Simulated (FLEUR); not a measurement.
# Fixed-spin-moment curve of HfCo with FLEUR

Wanted: E(M) for HfCo, with its minima.

Main program and level: FLEUR MaX-R8.1; PBE; all-electron FLAPW, Dirac cores, scalar-relativistic bands.

**1. Set-up**

It takes space group Pm-3m (No. 221, cubic). The conventional cell has a = 3.164 Å, b = 3.164 Å, c = 3.164 Å, α = 90.00°, β = 90.00°, γ = 90.00°. Hf has 8 Co at 2.74 Å nearest. Nearest to Co lie 8 Hf at 2.74 Å. Farther neighbours are not listed.

As a file:

```cif
data_structure
_symmetry_space_group_name_H-M 'Pm-3m'
_symmetry_Int_Tables_number 221
_cell_length_a 3.1640
_cell_length_b 3.1640
_cell_length_c 3.1640
_cell_angle_alpha 90.000
_cell_angle_beta 90.000
_cell_angle_gamma 90.000
_cell_volume 31.67
loop_
_atom_site_label
_atom_site_type_symbol
_atom_site_symmetry_multiplicity
_atom_site_Wyckoff_symbol
_atom_site_fract_x
_atom_site_fract_y
_atom_site_fract_z
_atom_site_occupancy
Hf1 Hf 1 b 0.50000 0.50000 0.50000 1
Co1 Co 1 a 0.00000 0.00000 0.00000 1
```

**2. Unconstrained state**

The free run tells which range of moments is worth scanning.

inpgen writes inp.xml from crystal.txt; cutoffs, mixing, functional, smearing and local orbitals are then set in the file. The k list default-1 (kpts.xml, not shown) is a Γ-centred 10×10×10 mesh; where the ranks do not divide the number of points, some are split in two of half the weight.

inp.xml reads:

```
<?xml version="1.0" encoding="UTF-8" standalone="no"?>
<fleurInput fleurInputVersion="0.39">
   <comment>
      HfCo
   </comment>
   <calculationSetup>
      <cutoffs Kmax="3.6" Gmax="10.8" GmaxXC="10.8" numbands="0"/>
      <scfLoop itmax="120" minDistance="0.00002" maxIterBroyd="15" imix="Anderson" alpha="0.05" precondParam="0.0" spinf="2.0" sdNocoIR="T"/>
      <coreElectrons ctail="T" frcor="F" kcrel="0" coretail_lmax="0"/>
      <xcFunctional name="pbe" relativisticCorrections="F"/>
      <magnetism jspins="2"/>
      <soc l_soc="F" theta="0.0" phi="0.0" spav="F"/>
      <expertModes spex="0" secvar="F"/>
      <geometryOptimization l_f="F" forcealpha="1.0" forcemix="BFGS" epsdisp="0.00001" epsforce="0.00001"/>
      <ldaU l_linMix="F" mixParam="0.05" spinf="1.0"/>
   </calculationSetup>
   <cell>
      <bzIntegration valenceElectrons="43.0" mode="hist" fermiSmearingEnergy="0.00183747">
         <kPointListSelection listName="default-1"/>
         <xi:include xmlns:xi="http://www.w3.org/2001/XInclude" href="kpts.xml"> </xi:include>
      </bzIntegration>
      <xi:include xmlns:xi="http://www.w3.org/2001/XInclude" href="sym.xml"> </xi:include>
      <bulkLattice scale="1.0">
         <bravaisMatrix>
            <row-1>    5.9790934582343995     0.0000000000000000     0.0000000000000000</row-1>
            <row-2>    0.0000000000000000     5.9790934582343995     0.0000000000000000</row-2>
            <row-3>    0.0000000000000000     0.0000000000000000     5.9790934582343995</row-3>
         </bravaisMatrix>
      </bulkLattice>
   </cell>
   <atomSpecies>
      <species name="Hafnium (Hf)" element="Hf" atomicNumber="72">
         <mtSphere radius="2.52" gridPoints="833" logIncrement="0.016"/>
         <atomicCutoffs lmax="10" lnonsphr="8"/>
         <electronConfig flipSpins="F">
            <coreConfig>(1s1/2) (2s1/2) (2p1/2) (2p3/2) (3s1/2) (3p1/2) (3p3/2) (4s1/2) (3d3/2) (3d5/2) (4p1/2) (4p3/2) (4d3/2) (4d5/2)</coreConfig>
            <valenceConfig>(5s1/2) (5p1/2) (5p3/2) (6s1/2) (4f5/2) (4f7/2) (5d3/2) (5d5/2)</valenceConfig>
            <stateOccupation state="(5d3/2)" spinUp="0.400000" spinDown="0.400000"/>
            <stateOccupation state="(5d5/2)" spinUp="0.600000" spinDown="0.600000"/>
         </electronConfig>
         <energyParameters s="6" p="6" d="5" f="5"/>
         <lo type="SCLO" l="0" n="5" eDeriv="0"/>
         <lo type="SCLO" l="1" n="5" eDeriv="0"/>
         <lo type="SCLO" l="3" n="4" eDeriv="0"/>
      </species>
      <species name="Cobalt (Co2.000" element="Co" atomicNumber="27">
         <mtSphere radius="2.52" gridPoints="833" logIncrement="0.015"/>
         <atomicCutoffs lmax="10" lnonsphr="8"/>
         <electronConfig flipSpins="F">
            <coreConfig>(1s1/2) (2s1/2) (2p1/2) (2p3/2)</coreConfig>
            <valenceConfig>(3s1/2) (3p1/2) (3p3/2) (4s1/2) (3d3/2) (3d5/2)</valenceConfig>
            <stateOccupation state="(3d3/2)" spinUp="1.5" spinDown="1.3"/>
            <stateOccupation state="(3d5/2)" spinUp="3.0" spinDown="1.2"/>
         </electronConfig>
         <energyParameters s="4" p="4" d="3" f="4"/>
         <lo type="SCLO" l="0" n="3" eDeriv="0"/>
         <lo type="SCLO" l="1" n="3" eDeriv="0"/>
      </species>
   </atomSpecies>
   <atomGroups>
      <atomGroup species="Hafnium (Hf)">
         <relPos label="                   1">1.000/2.000 1.000/2.000 1.000/2.000</relPos>
         <force calculate="T" relaxXYZ="TTT"/>
      </atomGroup>
      <atomGroup species="Cobalt (Co2.000">
         <relPos label="                   2">.0000000000 .0000000000 .0000000000</relPos>
         <force calculate="T" relaxXYZ="TTT"/>
      </atomGroup>
   </atomGroups>
   <output dos="F" band="F" slice="F">
      <bandDOS minEnergy="-.5*Htr" maxEnergy="0.5*Htr" sigma="0.015" storeEVData="T"/>
      <plotting iplot="0" polar="F">
         <plot TwoD="T" vec1="  1.0  0.0  0.0" vec2="  0.0  1.0  0.0" vec3="  0.0  0.0  1.0" zero="  0.0  0.0  0.0" file="plot"/>
      </plotting>
      <moessbauerParams electricFieldGradient="F" isomerShift="F" coreHyperfine="F" valenceHyperfine="F"/>
   </output>
</fleurInput>
```

crystal.txt reads:

```
HfCo
&input film=F cartesian=F /
3.16400000000  0.00000000000  0.00000000000
0.00000000000  3.16400000000  0.00000000000
0.00000000000  0.00000000000  3.16400000000
1.8897261246
1.0 1.0 1.0

2
72 0.50000000000  0.50000000000  0.50000000000
27 0.00000000000  0.00000000000  0.00000000000 : 2.000

&kpt div1=10 div2=10 div3=10 gamma=T /
```

Started as:

```sh
$ OMP_NUM_THREADS=1 inpgen -f crystal.txt > inpgen.log  # inp.xml is then edited as shown
$ OMP_NUM_THREADS=1 mpirun -n 4 fleur_MPI > fleur.log
```

Output:

```text
Welcome to FLEUR        (www.flapw.de)
      MaX-Release 8.1          (www.max-centre.eu)

 ========== k-point set info ==========
 Selected k-point list: default-1
 k-point list type: mesh
 10 x 10 x 10
 Number of k points: 56

 ------------Calculation Setup---------------------------
 Number of MPI-tasks      :            4
 Number of PE/node        :            4
 Number of OMP-threads    :            1
 k-points in parallel     :            4
 pe's per k-point         :            1
 No of k-point loops      :           14
 Eigenvalue solver        :       lapack
 Number of basis functions:          220
 Approximate size of matrices (H+S) per k-point:         0.001 GB
 --------------------------------------------------------
 Iteration:     1   Distance:      29.21057816 me/bohr^3
 Iteration:     2   Distance:      22.43010268 me/bohr^3
 Iteration:     3   Distance:      16.64461158 me/bohr^3
 Iteration:     4   Distance:      23.19607268 me/bohr^3
 Iteration:     5   Distance:      10.54855905 me/bohr^3
 Iteration:     6   Distance:       7.12581318 me/bohr^3
 Iteration:     7   Distance:       9.33397483 me/bohr^3
 Iteration:     8   Distance:       8.92221699 me/bohr^3
 Iteration:     9   Distance:       1.81437309 me/bohr^3
 Iteration:    10   Distance:       1.42760311 me/bohr^3
[... 15 iterations left out ...]
 Iteration:    26   Distance:       0.00097391 me/bohr^3
 Iteration:    27   Distance:       0.00035357 me/bohr^3
 Iteration:    28   Distance:       0.00035248 me/bohr^3
 Iteration:    29   Distance:       0.00014114 me/bohr^3
 Iteration:    30   Distance:       0.00012345 me/bohr^3
 Iteration:    31   Distance:       0.00010895 me/bohr^3
 Iteration:    32   Distance:       0.00005053 me/bohr^3
 Iteration:    33   Distance:       0.00003605 me/bohr^3
 Iteration:    34   Distance:       0.00002656 me/bohr^3
 Iteration:    35   Distance:       0.00000945 me/bohr^3

 ********************************************************************
 Run finished successfully
 Stop message:
   all done
 ********************************************************************

--- out.xml (last complete iteration) ---
<iteration numberForCurrentRun="   35" overallNumber="   35">
         [... left out ...]
         <bandgap value="0.0017951993" units="eV"/>
         <sumValenceSingleParticleEnergies value="-20.7654473316" units="Htr"/>
         <FermiEnergy value="0.4108665259" units="Htr"/>
         <valenceDensity>
            <mtCharges spin="1">
               <mtCharge atomType="1" total="11.8487976" s="1.1524817" p="3.0469293" d="0.6491259" f="6.9964063"/>
               <mtCharge atomType="2" total="8.8001238" s="1.3228543" p="3.2671819" d="4.1962917" f="0.0101298"/>
            </mtCharges>
            <mtCharges spin="2">
               <mtCharge atomType="1" total="11.9152085" s="1.1536604" p="3.0578306" d="0.7030104" f="6.9973471"/>
               <mtCharge atomType="2" total="7.8806434" s="1.2864733" p="3.2664172" d="3.3129153" f="0.0110828"/>
            </mtCharges>
            <spinDependentCharge spin="1" total="21.8903685" interstitial="1.2414471" mtSpheres="20.6489214"/>
            <spinDependentCharge spin="2" total="21.1096315" interstitial="1.3137796" mtSpheres="19.7958519"/>
            <totalCharge value="43.0000000000"/>
         </valenceDensity>
         [... left out ...]
         <allElectronCharges>
            <spinDependentCharge spin="1" total="49.8903685" interstitial="1.2414485" mtSpheres="48.6489200"/>
            <spinDependentCharge spin="2" total="49.1096315" interstitial="1.3137810" mtSpheres="47.7958505"/>
            <totalCharge value="98.9999999944"/>
         </allElectronCharges>
         <magneticMomentsInMTSpheres units="muBohr">
            <globalMagMoment atomType="1" vec="0.00000   0.00000  -0.06641"/>
            <localMagMoment atomType="1" vec="0.00000   0.00000  -0.06641"/>
            <globalMagMoment atomType="2" vec="0.00000   0.00000   0.91948"/>
            <localMagMoment atomType="2" vec="0.00000   0.00000   0.91948"/>
         </magneticMomentsInMTSpheres>
         <moessbauerParams unitsHFF="kG" unitsIS="e/bohr^3" unitsEFG="Htr/bohr^2">
         </moessbauerParams>
         <totalEnergy value="   -16491.3388323172" units="Htr">
            <sumOfEigenvalues value="   -10027.6876902987">
               <coreElectrons value="-10006.9222429671"/>
               <valenceElectrons value="-20.7654473316"/>
            </sumOfEigenvalues>
            <densityCoulombPotentialIntegral value="-27849.5430561941"/>
            <densityEffectivePotentialIntegral value="-28332.5313229946"/>
            <chargeDenXCDenIntegral value="-369.6513350186"/>
            <FockExchangeEnergyValence value="0.0000000000"/>
            <FockExchangeEnergyCore value="0.0000000000"/>
            <atomTypeDependentContributions atomType="1">
               <electronNucleiInteractionDifferentMTs value="18779.9439765294"/>
               <MadelungTerm value="-42.5954562090"/>
            </atomTypeDependentContributions>
            <atomTypeDependentContributions atomType="2">
               <electronNucleiInteractionDifferentMTs value="1672.0168029311"/>
               <MadelungTerm value="-7.2033662279"/>
            </atomTypeDependentContributions>
            <tkbTimesEntropy value="0.0005263735"/>
            <freeEnergy value="-16491.3393586907"/>
            <extrapolationTo0K value="-16491.3390955039"/>
         </totalEnergy>
         <densityConvergence units="me/bohr^3">
            <chargeDensity spin="1" distance="0.0000074115"/>
            <chargeDensity spin="2" distance="0.0000051157"/>
            <overallChargeDensity distance="0.0000094492"/>
            <spinDensity distance="0.0000085391"/>
         </densityConvergence>
      </iteration>
```

Elapsed: 17 s, on 4 MPI ranks of AMD EPYC 9R45, shared host; peak memory 0.27 GiB; 69 s of CPU time.

This step gave:

```
free energy                                                       : -448752.2050 eV
program's band gap on this mesh (in a metal only a level spacing) : 0.001795 eV
magnetization                                                     : 0.7807 μB
final state                                                       : ferromagnetic, with opposed induced moments
largest moment                                                    : 0.9195 μB
```

After 35 cycles the largest moment stands at 0.919 μB.

**3. No spin polarisation**

inp.xml: that of step 2 with these lines changed.

```diff
@@ -10,3 +10,3 @@
       <xcFunctional name="pbe" relativisticCorrections="F"/>
-      <magnetism jspins="2"/>
+      <magnetism jspins="1"/>
       <soc l_soc="F" theta="0.0" phi="0.0" spav="F"/>
@@ -45,3 +45,3 @@
       </species>
-      <species name="Cobalt (Co2.000" element="Co" atomicNumber="27">
+      <species name="Cobalt (Co)" element="Co" atomicNumber="27">
          <mtSphere radius="2.52" gridPoints="833" logIncrement="0.015"/>
@@ -51,4 +51,4 @@
             <valenceConfig>(3s1/2) (3p1/2) (3p3/2) (4s1/2) (3d3/2) (3d5/2)</valenceConfig>
-            <stateOccupation state="(3d3/2)" spinUp="1.5" spinDown="1.3"/>
-            <stateOccupation state="(3d5/2)" spinUp="3.0" spinDown="1.2"/>
+            <stateOccupation state="(3d3/2)" spinUp="1.400000" spinDown="1.400000"/>
+            <stateOccupation state="(3d5/2)" spinUp="2.100000" spinDown="2.100000"/>
          </electronConfig>
@@ -64,3 +64,3 @@
       </atomGroup>
-      <atomGroup species="Cobalt (Co2.000">
+      <atomGroup species="Cobalt (Co)">
          <relPos label="                   2">.0000000000 .0000000000 .0000000000</relPos>
```

crystal.txt: that of step 2 with these lines changed.

```diff
@@ -10,3 +10,3 @@
 72 0.50000000000  0.50000000000  0.50000000000
-27 0.00000000000  0.00000000000  0.00000000000 : 2.000
+27 0.00000000000  0.00000000000  0.00000000000
```

Output:

```text
[banner, memory and clock lines left out]
Welcome to FLEUR        (www.flapw.de)
      MaX-Release 8.1          (www.max-centre.eu)

 ========== k-point set info ==========
 Selected k-point list: default-1
 k-point list type: mesh
 10 x 10 x 10
 Number of k points: 56

 [... set-up left out ...]
 Iteration:     1   Distance:      31.44770807 me/bohr^3
 Iteration:     2   Distance:      16.01954687 me/bohr^3
 Iteration:     3   Distance:      12.38563233 me/bohr^3
 Iteration:     4   Distance:      21.24279695 me/bohr^3
 Iteration:     5   Distance:       9.87060683 me/bohr^3
 Iteration:     6   Distance:       9.60798112 me/bohr^3
 Iteration:     7   Distance:      10.28342650 me/bohr^3
 Iteration:     8   Distance:       0.24028921 me/bohr^3
[... lines left out ...]
 Iteration:    16   Distance:       0.00090954 me/bohr^3
 Iteration:    17   Distance:       0.00035477 me/bohr^3
 Iteration:    18   Distance:       0.00018398 me/bohr^3
 Iteration:    19   Distance:       0.00003816 me/bohr^3
 Iteration:    20   Distance:       0.00002083 me/bohr^3
 Iteration:    21   Distance:       0.00000617 me/bohr^3

 ********************************************************************
 Run finished successfully
 Stop message:
   all done
 ********************************************************************

--- out.xml (last complete iteration) ---
<iteration numberForCurrentRun="   21" overallNumber="   21">
         [... left out ...]
         <bandgap value="0.0200522216" units="eV"/>
         <sumValenceSingleParticleEnergies value="-20.7201611715" units="Htr"/>
         <FermiEnergy value="0.4083355163" units="Htr"/>
         [... left out ...]
         <totalEnergy value="   -16491.3369251238" units="Htr">
            <sumOfEigenvalues value="   -10027.7005242460">
               <coreElectrons value="-10006.9803630745"/>
               <valenceElectrons value="-20.7201611715"/>
            </sumOfEigenvalues>
         [... left out ...]
            <freeEnergy value="-16491.3377988147"/>
            <extrapolationTo0K value="-16491.3373619693"/>
         </totalEnergy>
         <densityConvergence units="me/bohr^3">
            <chargeDensity spin="1" distance="0.0000061700"/>
         </densityConvergence>
      </iteration>
```

Elapsed: 7.4 s, on 4 MPI ranks; peak memory 0.24 GiB.

Read from the output:

```
free energy                                                       : -448752.1626 eV
program's band gap on this mesh (in a metal only a level spacing) : 0.02005 eV
final state                                                       : non-magnetic (no spin polarisation)
```

Its energy lies +42.4 meV a cell from the free run's.

**4. Moment fixed at 0.863 μB**

Two Fermi energies hold the total moment; the run starts from the free run's density.

inp.xml: that of step 3 with these lines changed.

```diff
@@ -10,3 +10,3 @@
       <xcFunctional name="pbe" relativisticCorrections="F"/>
-      <magnetism jspins="1"/>
+      <magnetism jspins="2" fixed_moment="0.863"/>
       <soc l_soc="F" theta="0.0" phi="0.0" spav="F"/>
@@ -45,3 +45,3 @@
       </species>
-      <species name="Cobalt (Co)" element="Co" atomicNumber="27">
+      <species name="Cobalt (Co2.000" element="Co" atomicNumber="27">
          <mtSphere radius="2.52" gridPoints="833" logIncrement="0.015"/>
@@ -51,4 +51,4 @@
             <valenceConfig>(3s1/2) (3p1/2) (3p3/2) (4s1/2) (3d3/2) (3d5/2)</valenceConfig>
-            <stateOccupation state="(3d3/2)" spinUp="1.400000" spinDown="1.400000"/>
-            <stateOccupation state="(3d5/2)" spinUp="2.100000" spinDown="2.100000"/>
+            <stateOccupation state="(3d3/2)" spinUp="1.5" spinDown="1.3"/>
+            <stateOccupation state="(3d5/2)" spinUp="3.0" spinDown="1.2"/>
          </electronConfig>
@@ -64,3 +64,3 @@
       </atomGroup>
-      <atomGroup species="Cobalt (Co)">
+      <atomGroup species="Cobalt (Co2.000">
          <relPos label="                   2">.0000000000 .0000000000 .0000000000</relPos>
```

Started as:

```sh
$ OMP_NUM_THREADS=1 mpirun -n 4 fleur_MPI > fleur.log
```

Output:

```text
[banner, memory and clock lines left out]
Welcome to FLEUR        (www.flapw.de)
      MaX-Release 8.1          (www.max-centre.eu)

 ========== k-point set info ==========
 Selected k-point list: default-1
 k-point list type: mesh
 10 x 10 x 10
 Number of k points: 56

 [... set-up left out ...]
 Iteration:     1   Distance:       1.20271749 me/bohr^3
 Iteration:     2   Distance:       1.09700168 me/bohr^3
 Iteration:     3   Distance:       0.94461561 me/bohr^3
 Iteration:     4   Distance:       0.13182487 me/bohr^3
 Iteration:     5   Distance:       0.10541788 me/bohr^3
 Iteration:     6   Distance:       0.11913418 me/bohr^3
 Iteration:     7   Distance:       0.08052381 me/bohr^3
 Iteration:     8   Distance:       0.03491067 me/bohr^3
[... lines left out ...]
 Iteration:    15   Distance:       0.00006792 me/bohr^3
 Iteration:    16   Distance:       0.00007327 me/bohr^3
 Iteration:    17   Distance:       0.00007567 me/bohr^3
 Iteration:    18   Distance:       0.00004972 me/bohr^3
 Iteration:    19   Distance:       0.00002112 me/bohr^3
 Iteration:    20   Distance:       0.00001635 me/bohr^3

 ********************************************************************
 Run finished successfully
 Stop message:
   all done
 ********************************************************************

--- out.xml (last complete iteration) ---
<iteration numberForCurrentRun="   20" overallNumber="   55">
         [... left out ...]
         <bandgap value="0.0031308145" units="eV"/>
         <sumValenceSingleParticleEnergies value="-10.3509005447" units="Htr"/>
         <bandgap value="0.0144749413" units="eV"/>
         <sumValenceSingleParticleEnergies value="-20.7698543593" units="Htr"/>
         <FermiEnergy value="0.4101753805" units="Htr"/>
         <FixedTotalMoment fermiEnergyUp="0.4121109444" fermiEnergyDown="0.4101753805" units="Htr"/>
         [... left out ...]
         <magneticMomentsInMTSpheres units="muBohr">
            <globalMagMoment atomType="1" vec="0.00000   0.00000  -0.05417"/>
            <globalMagMoment atomType="2" vec="0.00000   0.00000   0.98429"/>
         </magneticMomentsInMTSpheres>
         [... left out ...]
         <totalEnergy value="   -16491.3388196829" units="Htr">
            <sumOfEigenvalues value="   -10027.6780103040">
               <coreElectrons value="-10006.9081559447"/>
               <valenceElectrons value="-20.7698543593"/>
            </sumOfEigenvalues>
         [... left out ...]
            <freeEnergy value="-16491.3393330243"/>
            <extrapolationTo0K value="-16491.3390763536"/>
         </totalEnergy>
         <densityConvergence units="me/bohr^3">
            <chargeDensity spin="1" distance="0.0000072362"/>
            <chargeDensity spin="2" distance="0.0000113537"/>
            <overallChargeDensity distance="0.0000163520"/>
            <spinDensity distance="0.0000097546"/>
         </densityConvergence>
      </iteration>
```

Run time: 10 s. Hardware: 4 MPI ranks; peak memory 0.26 GiB; 41 s of CPU time.

This step gave:

| Quantity | Value |
| --- | --- |
| magnetization | 0.863 μB |

Its energy lies +0.7 meV a cell from the free run's.

(Part 1 of 2 ends here.)

[Logs and program files are shortened in this print: banners, set-up blocks, solver, clock and traceback lines can be left out without a mark of their own.]

[Logs are printed without paths, hosts, clocks, repeated set-up lines and the standing remarks that a program may print on its own settings, such as how far it seeks lower states.]

[Hosts, paths, dates, database ids (printed as entryN), source tags and the programs' standing remarks are cut or masked in the printed files.]

[Where a cell is said to come from a database of computed structures, the database is the Materials Project.]
